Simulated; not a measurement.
# Collinear magnetic orders of NiSe (Sederholmite)

Does NiSe (Sederholmite) prefer parallel or opposed moments?

Program: an electronic-structure code. Level of theory: PBEsol with U = 4.8 eV on Ni d; plane-wave spin-polarised DFT, collinear, default PAW files, self-consistent single point. Results are calculated unless marked as measured.

### Step 1. Starting point

Symmetry: P6_3/mmc, No. 194, hexagonal system. Conventional cell: a = 3.661 Å, b = 3.661 Å, c = 5.356 Å, α = 90.00°, β = 90.00°, γ = 120.00°. Nearest to Ni lie 6 Se at 2.50 Å and 2 Ni at 2.68 Å. Nearest to Se lie 6 Ni at 2.50 Å. Farther neighbours and most contacts between anions are not listed.

As a file:

```cif
data_structure
_symmetry_space_group_name_H-M 'P 1'
_symmetry_Int_Tables_number 1
_cell_length_a 3.6613
_cell_length_b 3.6613
_cell_length_c 5.3562
_cell_angle_alpha 90.000
_cell_angle_beta 90.000
_cell_angle_gamma 120.000
_cell_volume 62.18
loop_
_atom_site_label
_atom_site_type_symbol
_atom_site_fract_x
_atom_site_fract_y
_atom_site_fract_z
_atom_site_occupancy
Ni1 Ni 0.00000 0.00000 0.00000 1
Ni2 Ni 0.00000 0.00000 0.50000 1
Se3 Se 0.33333 0.66667 0.25000 1
Se4 Se 0.66667 0.33333 0.75000 1
```

### Step 2. Order 1, typed as ferro ++

The first start has every moment pointing the same way.

Contents of input.yaml:

```yaml
crystal:
  lattice:
    - [3.6613, 0.0, 0.0]
    - [-1.83065, 3.1707788109, 0.0]
    - [0.0, 0.0, 5.3562]
  atoms:
    - { symbol: Ni, position: [0.0, 0.0, 0.0], spin: 2.0 }
    - { symbol: Ni, position: [0.0, 0.0, 0.5], spin: 2.0 }
    - { symbol: Se, position: [0.3333333333, 0.6666666667, 0.25] }
    - { symbol: Se, position: [0.6666666667, 0.3333333333, 0.75] }
magnetization:
  spin_polarized: true
kpoints:
  mp_grid: { grid: [8, 8, 4] }
hamiltonian:
  xc: pbesol
  hubbard: { sites: [{ species: Ni, l: d, u_eff: 4.8 }] }
scf:
  occupations: { method: fermi_dirac, width: 0.1 }
checkpoint:
  write: ground.run
  compress: false
  write_wavefunctions: false
  write_every: 100000
```

Command:

```sh
$ dft run input.yaml --threads 2 --pin off --max-ram 5120MiB --backend cpu --events-out ev --progress --plain --runs-dir out
```

Numbers of over 12 decimals in the logs are rounded to 6 here.

Log:

```text
Ni: projections on atomic orbitals take those of the free atom [Ne] 3s2 3p6 3d8 4s2, of charge +0.00 (hamiltonian.pseudopotentials.projection_atoms); the dataset's partial waves leave at most 1.6e-6 of an orbital's norm unspanned inside its sphere
Se: projections on atomic orbitals take those of the free atom [Ar] 3d10 4s2 4p4, of charge +0.00 (hamiltonian.pseudopotentials.projection_atoms); the dataset's partial waves leave at most 2.3e-6 of an orbital's norm unspanned inside its sphere
Engine: dft, aarch64-unknown-linux-gnu
Pseudopotentials: kind: paw
Pseudopotential: Ni, paw, valence charge 18, recommended cutoff 420 eV (normal), Ni.paw
Pseudopotential: Se, paw, valence charge 16, recommended cutoff 420 eV (normal), Se.paw
Functional definition: PBEsol
  exchange = pbesol_x
  correlation = pbesol_c
Crystal: 4 atoms, lattice volume = 62.181 Å³
Basis set: ecut = 420 eV, 1193 PW (Γ)
Bands: 44, of which v1, the nominal top of the filled ones, is band 34 counted from 1 (33 counted from 0)
Symmetry: 24 space group operations
Space group: P63/mmc (ITA 194), of the structure as read, at distance tolerance 4.0e-5 Å
Magnetic group: BNS 194.263 (UNI 1493), of the structure as read, at distance tolerance 4.0e-5 Å
k-points: 30 of 256
Non-local potential: Ni, projectors of the file, l = 0: 3, l = 1: 2, l = 2: 3, l = 3: 1
Non-local potential: Se, projectors of the file, l = 0: 2, l = 1: 2, l = 2: 3, l = 3: 1
PAW form: soft (Blöchl's): semilocal exchange-correlation on the pseudo side does not see the compensation charge
PAW frozen core: Ni, regenerated for the run's functional, and the local potential with it (the file was generated under x = pbe(κ = 0.804, μ = 0.219515), c = pbe(β = 0.066725))
PAW frozen core: Se, regenerated for the run's functional, and the local potential with it (the file was generated under x = pbe(κ = 0.804, μ = 0.219515), c = pbe(β = 0.066725))
PAW one-centre angular grid: Ni, 590 points (default); XC on 64 Gauss nodes
PAW one-centre angular grid: Se, 590 points (default); XC on 64 Gauss nodes
Initial density: superposition of atomic densities (chi_scale 0.1, normalization cell)
Starting moments: Σ|m| = 4 μB on 2 of 4 sites
Initial wavefunctions: pseudopotential atomic-orbital guess
Functional: x = pbesol(κ = 0.804, μ = 0.123457), c = pbesol(β = 0.046)
SCF iter   1: F=—  HF=-22455.230937 eV  |F-HF|=—  |Δ(HF+E_count)|=         —  Δρ=2.11e-1 (↑3.48e-2 ↓2.11e-1)  dr2=1.93e1  dr2_m=7.86e0  M=1.021 μB ∫|m|=1.094 μB  β_m=0.30  ethr=3.10e-3  ⟨swp⟩=6.4  Hψ=9177  notcnv=0  defer=1
preconditioner: auto → Kerker (q_TF=auto, 2.769 Å⁻¹)  [metal: Δε(μ)=0.015 eV  Ē_g=11.943 eV  σ=0.100 eV  W_gap=0.04  n_scr=22 (ndim 8)  ℏωp=26.6 eV  f_vac=0.000  D(μ)=1.77/eV (n_scr^D=8)]
[...]
Symmetry: 1 space group operations
k-points: 132 of 256 (time reversal used)
[...]
spin=Collinear: Kerker preconditioning applied to the charge; magnetization (m = ρ↑ − ρ↓) channel mixes plain (no charge-response kernel on spin).
[...]
WARN: an SCF from antiferromagnetic starting moments (-2.00, 2.00, 0.00, 0.00 Bohr magnetons, atom by atom) was not made, by what the run has read of turns of its moments that order reads lower: the deck asks for what bars it, or types moments that do (magnetization.spin_polarized, in the input reference, names some of the keys), or the run goes by scf.lower_state_search: light, the default, which as a rule tries one only behind a close that has lost an order of both signs, or on which an open d or half-filled 4f shell of a PAW file has lost a moment that was set nearer to Hund's than to what is left; [rest of the remark cut]
Step cancelled. What follows is not a result of the run: it is the report of the last solve that finished, which converged after 2 SCF iterations.
Magnetization: 1.5652 μB (34.7826 up, 33.2174 down)
Absolute magnetization: 1.7127 μB (∫|ρ↑−ρ↓|, with the PAW one-centre terms)
Spin contamination: 0.1890 ħ² per cell (⟨S²⟩ above its minimum at these occupations)
Per-site moments (μB) at R_I (Å): [(0.780206, 1.032192), (0.798695, 1.032192), (-0.013397, 1.032192), (-0.013397, 1.032192)]
Free energy (F): -22455.375370 eV
Harris-Foulkes:  -22455.375370 eV  (|F-HF|=9.46e-10)
Internal energy: -22455.312885 eV  (E = F + TS)
E sigma→0 (E₀):  -22455.344127 eV
Entropy (-TS):   -0.062485 eV (-15.621 meV/atom)
Fermi energy:    13.684335 eV
--- Per-component energies (eV) ---
  E_band       = -1355.329213
  E_kinetic    = 805.328655
  E_local      = -12160.221459  (includes V_loc(G=0)·N_el)
  E_nonlocal   = 111.903193
  E_hartree    = 5489.417746
  E_xc         = -373.825978
  E_vxc        = -412.570294  (∫ρ·V_xc dr)
  E_hubbard    = 2.814810  (on-site DFT+U / exact-exchange correction)
  E_vhub       = -36.648594  (the Hubbard potential's part of the band-sum identity)
  E_paw        = -6943.050139  (= ΣΔE_a)
  E_vpaw       = -641.957116  (= ΣTr[D̂ρ^β])
  E_aug_tail   = -0.000190  (compensation charges beyond the density's cutoff)
  E_ewald      = -9390.091001
  E_core_change = 2.411479  (= ΣΔE_core)
  E_smearing   = -0.062485  (= −TS)
  E_closure    = -0.000000  (closes the sum)
  Σ components = -22455.375370   (vs F -22455.375370, Δ=0.00e0)
--- Band table (eV; the first three rows and the last of 264) ---
  k-point 0 ↑: bands = [... 30 lower, 11.6768, 12.6660, 12.6746, 13.9436, 14.5383, 14.5450, 16.8211, 17.0707, ... 6 higher]
  k-point 1 ↑: bands = [... 30 lower, 11.3651, 12.5770, 13.0992, 13.1105, 14.3951, 14.4002, 17.3601, 18.1126, ... 6 higher]
  k-point 2 ↑: bands = [... 30 lower, 11.1624, 11.1731, 13.6798, 13.7054, 14.0582, 14.0663, 18.3845, 18.3883, ... 6 higher]
  k-point 131 ↓: bands = [... 30 lower, 11.2311, 11.5148, 13.2171, 13.9274, 14.9702, 15.6319, 17.4178, 17.4534, ... 6 higher]
End of that report.
Error: SIGTERM received: cancelled by the caller after 9 completed SCF iterations
```

The job ended after 9 min (2 threads of Arm Neoverse V1, shared host; peak memory 2.2 GiB).

In the SCF lines HF is the Harris–Foulkes energy and dr2 the Hartree energy of the density residual, in eV; the loop may stop once dr2 is under the threshold and the program's other checks hold. Hψ counts applications of the Hamiltonian.

The run was cut off at its time limit.

The program's message: “Error: SIGTERM received: cancelled by the caller after 9 completed SCF iterations”

### Step 3. Start 2: antiferro +−

Opposed moments come next; the k mesh has the same density, so that energies compare.

Changes to input.yaml since step 2:

```diff
@@ -7,3 +7,3 @@
     - { symbol: Ni, position: [0.0, 0.0, 0.0], spin: 2.0 }
-    - { symbol: Ni, position: [0.0, 0.0, 0.5], spin: 2.0 }
+    - { symbol: Ni, position: [0.0, 0.0, 0.5], spin: -2.0 }
     - { symbol: Se, position: [0.3333333333, 0.6666666667, 0.25] }
```

Log:

```text
[...]
Crystal: 4 atoms, lattice volume = 62.181 Å³
Basis set: ecut = 420 eV, 1193 PW (Γ)
Bands: 44, of which v1, the nominal top of the filled ones, is band 34 counted from 1 (33 counted from 0)
Symmetry: 12 space group operations
[...]
k-points: 35 of 256
[...]
Starting moments: Σ|m| = 4 μB on 2 of 4 sites
Starting magnetic order: altermagnet, g-wave, bulk spin-momentum locking; spin-degenerate planes through Γ normal to [0 0 1], [1 -1 0], [1 2 0], [2 1 0] of the run's lattice
[...]
SCF iter   1: F=—  HF=-22455.300727 eV  |F-HF|=—  |Δ(HF+E_count)|=         —  Δρ=1.46e-1 (↑1.46e-1 ↓1.46e-1)  dr2=1.83e1  dr2_m=7.26e0  M=0.000 μB ∫|m|=1.203 μB  β_m=0.30  ethr=3.10e-3  ⟨swp⟩=5.2  Hψ=10282  notcnv=0  defer=24
[...]
SCF iter  17: F=-22455.640134 eV  HF=-22455.640134 eV  |F-HF|=7.56e-9  |Δ(HF+E_count)|=   7.47e-8  Δρ=6.05e-6 (↑6.05e-6 ↓5.08e-6)  dr2=2.16e-8  dr2_m=1.36e-8  M=0.000 μB ∫|m|=2.539 μB  ethr=1.47e-10  ⟨swp⟩=2.0  Hψ=8585  notcnv=0
SCF 1 converged in 17 iterations: F = -22455.640134 eV  dr2 = 2.16e-8
[...]
Symmetry: 1 space group operations
k-points: 132 of 256 (time reversal used)
SCF iter   1: F=—  HF=-22455.258875 eV  |F-HF|=—  |Δ(HF+E_count)|=         —  Δρ=1.49e-1 (↑1.49e-1 ↓1.49e-1)  dr2=1.80e1  dr2_m=7.82e0  M=0.000 μB ∫|m|=1.233 μB  β_m=0.30  ethr=3.10e-3  ⟨swp⟩=5.1  Hψ=38488  notcnv=0  defer=59
[...]
SCF iter  16: F=-22455.640134 eV  HF=-22455.640134 eV  |F-HF|=2.46e-8  |Δ(HF+E_count)|=   2.87e-7  Δρ=3.78e-6 (↑3.78e-6 ↓2.53e-6)  dr2=2.32e-8  dr2_m=1.56e-9  M=-0.000 μB ∫|m|=2.539 μB  ethr=1.47e-10  ⟨swp⟩=2.1  Hψ=32950  notcnv=0
SCF 2 converged in 16 iterations: F = -22455.640134 eV  dr2 = 2.32e-8
an SCF from antiferromagnetic starting moments (2.00, -2.00, 0.00, 0.00 Bohr magnetons, atom by atom) closed no lower than the state that the run had reached (+0.00 meV in free energy), which stands
SCF converged after 17 iterations
Magnetization: 0.0000 μB (34.0000 up, 34.0000 down)
Absolute magnetization: 2.5437 μB (∫|ρ↑−ρ↓|, with the PAW one-centre terms)
[...]
Per-site moments (μB) at R_I (Å): [(1.089373, 1.032192), (-1.089368, 1.032192), (-8.01045125842522e-7, 1.032192), (-8.010451256546033e-7, 1.032192)]
Free energy (F): -22455.640134 eV
[...]
Internal energy: -22455.611189 eV  (E = F + TS)
E sigma→0 (E₀):  -22455.625662 eV
Entropy (-TS):   -0.028945 eV (-7.236 meV/atom)
Fermi energy:    13.929604 eV
[...]
Occupation matrices written to <dir>
```

The job ended after 65 s (2 threads; peak memory 0.84 GiB).

Site moment by atom:

```csv
atom,site moment (μB)
Ni1,1.09
Ni2,-1.09
Se3,0.00
Se4,0.00
```

The run ends antiferromagnetic, with moments up to 1.09 μB.

### Step 4. Start 3: antiferro q=(0,0,1/2) +−+−

Wavevectors q are in fractions of the reciprocal vectors of the first cell as typed.

To compare like with like, the orbital state of the lowest run so far is carried over.

This order needs a doubled cell of 8 atoms.

Contents of input.yaml:

```yaml
crystal:
  lattice:
    - [3.6613, 0.0, 0.0]
    - [-1.83065, 3.1707788109, 0.0]
    - [0.0, 0.0, 10.7124]
  atoms:
    - { symbol: Ni, position: [0.0, 0.0, 0.0], spin: 2.0 }
    - { symbol: Ni, position: [0.0, 0.0, 0.5], spin: -2.0 }
    - { symbol: Ni, position: [0.0, 0.0, 0.25], spin: 2.0 }
    - { symbol: Ni, position: [0.0, 0.0, 0.75], spin: -2.0 }
    - { symbol: Se, position: [0.3333333333, 0.6666666667, 0.125] }
    - { symbol: Se, position: [0.3333333333, 0.6666666667, 0.625] }
    - { symbol: Se, position: [0.6666666667, 0.3333333333, 0.375] }
    - { symbol: Se, position: [0.6666666667, 0.3333333333, 0.875] }
magnetization:
  spin_polarized: true
kpoints:
  mp_grid: { grid: [8, 8, 2] }
hamiltonian:
  xc: pbesol
  hubbard:
    occupation_matrices:
      a0_more:
        matrix:
          - [0.983, 0.0, 0.0, 0.0, 0.0]
          - [0.0, 0.9799, 0.0, 0.0, -0.0057]
          - [0.0, 0.0, 0.9799, -0.0057, 0.0]
          - [0.0, 0.0, -0.0057, 0.982, 0.0]
          - [0.0, -0.0057, 0.0, 0.0, 0.982]
      a0_less:
        matrix:
          - [0.9743, 0.0, 0.0, 0.0, 0.0]
          - [0.0, 0.6343, 0.0, 0.0, -0.2577]
          - [0.0, 0.0, 0.6343, -0.2577, 0.0]
          - [0.0, 0.0, -0.2577, 0.7926, 0.0]
          - [0.0, -0.2577, 0.0, 0.0, 0.7926]
      a1_more:
        matrix:
          - [0.983, 0.0, 0.0, 0.0, 0.0]
          - [0.0, 0.9799, 0.0, 0.0, 0.0057]
          - [0.0, 0.0, 0.9799, 0.0057, 0.0]
          - [0.0, 0.0, 0.0057, 0.982, 0.0]
          - [0.0, 0.0057, 0.0, 0.0, 0.982]
      a1_less:
        matrix:
          - [0.9743, 0.0, 0.0, 0.0, 0.0]
          - [0.0, 0.6343, 0.0, 0.0, 0.2577]
          - [0.0, 0.0, 0.6343, 0.2577, 0.0]
          - [0.0, 0.0, 0.2577, 0.7926, 0.0]
          - [0.0, 0.2577, 0.0, 0.0, 0.7926]
    sites:
      - { site: 0, l: d, u_eff: 4.8, starting_ns: [{ spin: up, occupation_matrix: a0_more }, { spin: down, occupation_matrix: a0_less }] }
      - { site: 1, l: d, u_eff: 4.8, starting_ns: [{ spin: up, occupation_matrix: a0_less }, { spin: down, occupation_matrix: a0_more }] }
      - { site: 2, l: d, u_eff: 4.8, starting_ns: [{ spin: up, occupation_matrix: a1_more }, { spin: down, occupation_matrix: a1_less }] }
      - { site: 3, l: d, u_eff: 4.8, starting_ns: [{ spin: up, occupation_matrix: a1_less }, { spin: down, occupation_matrix: a1_more }] }
scf:
  occupations: { method: fermi_dirac, width: 0.1 }
  lower_state_search: "off"
checkpoint:
  write: ground.run
  compress: false
  write_wavefunctions: false
  write_every: 100000
```

Log:

```text
[...]
Crystal: 8 atoms, lattice volume = 124.362 Å³
Basis set: ecut = 420 eV, 2387 PW (Γ)
Bands: 87, of which v1, the nominal top of the filled ones, is band 68 counted from 1 (67 counted from 0)
Symmetry: 12 space group operations
[...]
k-points: 20 of 128 (time reversal used)
[...]
Starting moments: Σ|m| = 8 μB on 4 of 8 sites
[...]
--- Specified on-site occupations, and those of the state reported ---
  electrons in the specified blocks: 34.9396 specified, 34.9370 found
  site 0 (l=d) ↓: largest change of an orbital's occupation 0.0067; electrons 3.8281 specified, 3.8296 found; spectral distance 0.0056
[...]
site 3 (l=d) ↑: largest change of an orbital's occupation 0.0067; electrons 3.8281 specified, 3.8296 found; spectral distance 0.0056
[...]
Occupation matrices written to <dir>
[key lines of the parts left out:]
SCF converged after 17 iterations
Magnetization: 0.0000 μB (68.0000 up, 68.0000 down)
Free energy (F): -44910.859040 eV
Fermi energy:    13.742256 eV
```

Wall time 20 s (2 threads); peak memory 0.64 GiB; 40 s of CPU time.

Site moment by atom:

```csv
atom,site moment (μB)
Ni1,1.10
Ni2,-1.10
Ni3,1.10
Ni4,-1.10
Se5,0.16
Se6,-0.16
Se7,0.00
Se8,0.00
```

The run ends antiferromagnetic, with moments up to 1.10 μB.

### Step 5. Start 4: antiferro q=(0,1/2,0) +−−+

A self-consistent run from these starting moments shows which magnetic state they lead to.

To compare like with like, the orbital state of the lowest run so far is carried over.

The cell is doubled to 8 atoms to hold this order.

This run holds the same structure in another cell (b 3.661 → 7.323 Å, c 10.712 → 5.356 Å).

Changes to input.yaml since step 4:

```diff
@@ -3,13 +3,13 @@
     - [3.6613, 0.0, 0.0]
-    - [-1.83065, 3.1707788109, 0.0]
-    - [0.0, 0.0, 10.7124]
+    - [-3.6613, 6.3415576218, 0.0]
+    - [0.0, 0.0, 5.3562]
   atoms:
     - { symbol: Ni, position: [0.0, 0.0, 0.0], spin: 2.0 }
+    - { symbol: Ni, position: [0.0, 0.5, 0.0], spin: -2.0 }
     - { symbol: Ni, position: [0.0, 0.0, 0.5], spin: -2.0 }
-    - { symbol: Ni, position: [0.0, 0.0, 0.25], spin: 2.0 }
-    - { symbol: Ni, position: [0.0, 0.0, 0.75], spin: -2.0 }
-    - { symbol: Se, position: [0.3333333333, 0.6666666667, 0.125] }
-    - { symbol: Se, position: [0.3333333333, 0.6666666667, 0.625] }
-    - { symbol: Se, position: [0.6666666667, 0.3333333333, 0.375] }
-    - { symbol: Se, position: [0.6666666667, 0.3333333333, 0.875] }
+    - { symbol: Ni, position: [0.0, 0.5, 0.5], spin: 2.0 }
+    - { symbol: Se, position: [0.3333333333, 0.3333333334, 0.25] }
+    - { symbol: Se, position: [0.3333333333, 0.8333333333, 0.25] }
+    - { symbol: Se, position: [0.6666666667, 0.1666666666, 0.75] }
+    - { symbol: Se, position: [0.6666666667, 0.6666666666, 0.75] }
 magnetization:
@@ -17,3 +17,3 @@
 kpoints:
-  mp_grid: { grid: [8, 8, 2] }
+  mp_grid: { grid: [8, 4, 4] }
 hamiltonian:
@@ -53,4 +53,4 @@
       - { site: 1, l: d, u_eff: 4.8, starting_ns: [{ spin: up, occupation_matrix: a0_less }, { spin: down, occupation_matrix: a0_more }] }
-      - { site: 2, l: d, u_eff: 4.8, starting_ns: [{ spin: up, occupation_matrix: a1_more }, { spin: down, occupation_matrix: a1_less }] }
-      - { site: 3, l: d, u_eff: 4.8, starting_ns: [{ spin: up, occupation_matrix: a1_less }, { spin: down, occupation_matrix: a1_more }] }
+      - { site: 2, l: d, u_eff: 4.8, starting_ns: [{ spin: up, occupation_matrix: a1_less }, { spin: down, occupation_matrix: a1_more }] }
+      - { site: 3, l: d, u_eff: 4.8, starting_ns: [{ spin: up, occupation_matrix: a1_more }, { spin: down, occupation_matrix: a1_less }] }
 scf:
```

Log:

```text
[...]
Crystal: 8 atoms, lattice volume = 124.362 Å³
Basis set: ecut = 420 eV, 2405 PW (Γ)
Bands: 87, of which v1, the nominal top of the filled ones, is band 68 counted from 1 (67 counted from 0)
Symmetry: 8 space group operations
[...]
k-points: 39 of 128
[...]
Starting moments: Σ|m| = 8 μB on 4 of 8 sites
[...]
Free energy (F): -44910.754331 eV
[...]
Internal energy: -44910.644947 eV  (E = F + TS)
E sigma→0 (E₀):  -44910.699639 eV
Entropy (-TS):   -0.109383 eV (-13.673 meV/atom)
Fermi energy:    13.714618 eV
[...]
--- Specified on-site occupations, and those of the state reported ---
  electrons in the specified blocks: 34.9396 specified, 35.0614 found
[...]
Occupation matrices written to <dir>
[key lines of the parts left out:]
SCF converged after 24 iterations
Magnetization: 0.0000 μB (68.0000 up, 68.0000 down)
```

Run time: 34 s. Hardware: 2 threads; peak memory 0.92 GiB.

The run ends antiferromagnetic, with moments up to 1.01 μB.

### Step 6. Run 5 (antiferro q=(0,1/2,0) +−+−)

The density is converged from the given moments; the state reached depends on that start.

The shells start from the occupation matrices of the lowest run so far, in the hope that the orders share one orbital state.

This order needs a doubled cell of 8 atoms.

Changes to input.yaml since step 5:

```diff
@@ -8,4 +8,4 @@
     - { symbol: Ni, position: [0.0, 0.5, 0.0], spin: -2.0 }
-    - { symbol: Ni, position: [0.0, 0.0, 0.5], spin: -2.0 }
-    - { symbol: Ni, position: [0.0, 0.5, 0.5], spin: 2.0 }
+    - { symbol: Ni, position: [0.0, 0.0, 0.5], spin: 2.0 }
+    - { symbol: Ni, position: [0.0, 0.5, 0.5], spin: -2.0 }
     - { symbol: Se, position: [0.3333333333, 0.3333333334, 0.25] }
@@ -53,4 +53,4 @@
       - { site: 1, l: d, u_eff: 4.8, starting_ns: [{ spin: up, occupation_matrix: a0_less }, { spin: down, occupation_matrix: a0_more }] }
-      - { site: 2, l: d, u_eff: 4.8, starting_ns: [{ spin: up, occupation_matrix: a1_less }, { spin: down, occupation_matrix: a1_more }] }
-      - { site: 3, l: d, u_eff: 4.8, starting_ns: [{ spin: up, occupation_matrix: a1_more }, { spin: down, occupation_matrix: a1_less }] }
+      - { site: 2, l: d, u_eff: 4.8, starting_ns: [{ spin: up, occupation_matrix: a1_more }, { spin: down, occupation_matrix: a1_less }] }
+      - { site: 3, l: d, u_eff: 4.8, starting_ns: [{ spin: up, occupation_matrix: a1_less }, { spin: down, occupation_matrix: a1_more }] }
 scf:
```

Log:

```text
[...]
Crystal: 8 atoms, lattice volume = 124.362 Å³
Basis set: ecut = 420 eV, 2405 PW (Γ)
Bands: 87, of which v1, the nominal top of the filled ones, is band 68 counted from 1 (67 counted from 0)
Symmetry: 8 space group operations
[...]
k-points: 39 of 128
[...]
Starting moments: Σ|m| = 8 μB on 4 of 8 sites
[...]
Free energy (F): -44910.964005 eV
[...]
Internal energy: -44910.905519 eV  (E = F + TS)
E sigma→0 (E₀):  -44910.934762 eV
Entropy (-TS):   -0.058487 eV (-7.311 meV/atom)
Fermi energy:    13.753346 eV
[...]
--- Specified on-site occupations, and those of the state reported ---
  electrons in the specified blocks: 34.9396 specified, 35.0454 found
[...]
Occupation matrices written to <dir>
[key lines of the parts left out:]
SCF converged after 21 iterations
Magnetization: 0.0000 μB (68.0000 up, 68.0000 down)
```

Elapsed: 54 s, on 2 threads; peak memory 0.97 GiB; 1.8 min of CPU time.

The run ends antiferromagnetic, with moments up to 1.02 μB.

(Continued in part 2 of 2.)

[Logs and program files are shortened in this print: banners, set-up blocks, solver, clock and traceback lines can be left out without a mark of their own.]

[Logs are printed without paths, hosts, clocks, repeated set-up lines and the standing remarks that a program may print on its own settings, such as how far it seeks lower states.]

[Hosts, paths, dates, database ids (printed as entryN), source tags and the programs' standing remarks are cut or masked in the printed files.]

[Where a cell is said to come from a database of computed structures, the database is the Materials Project.]
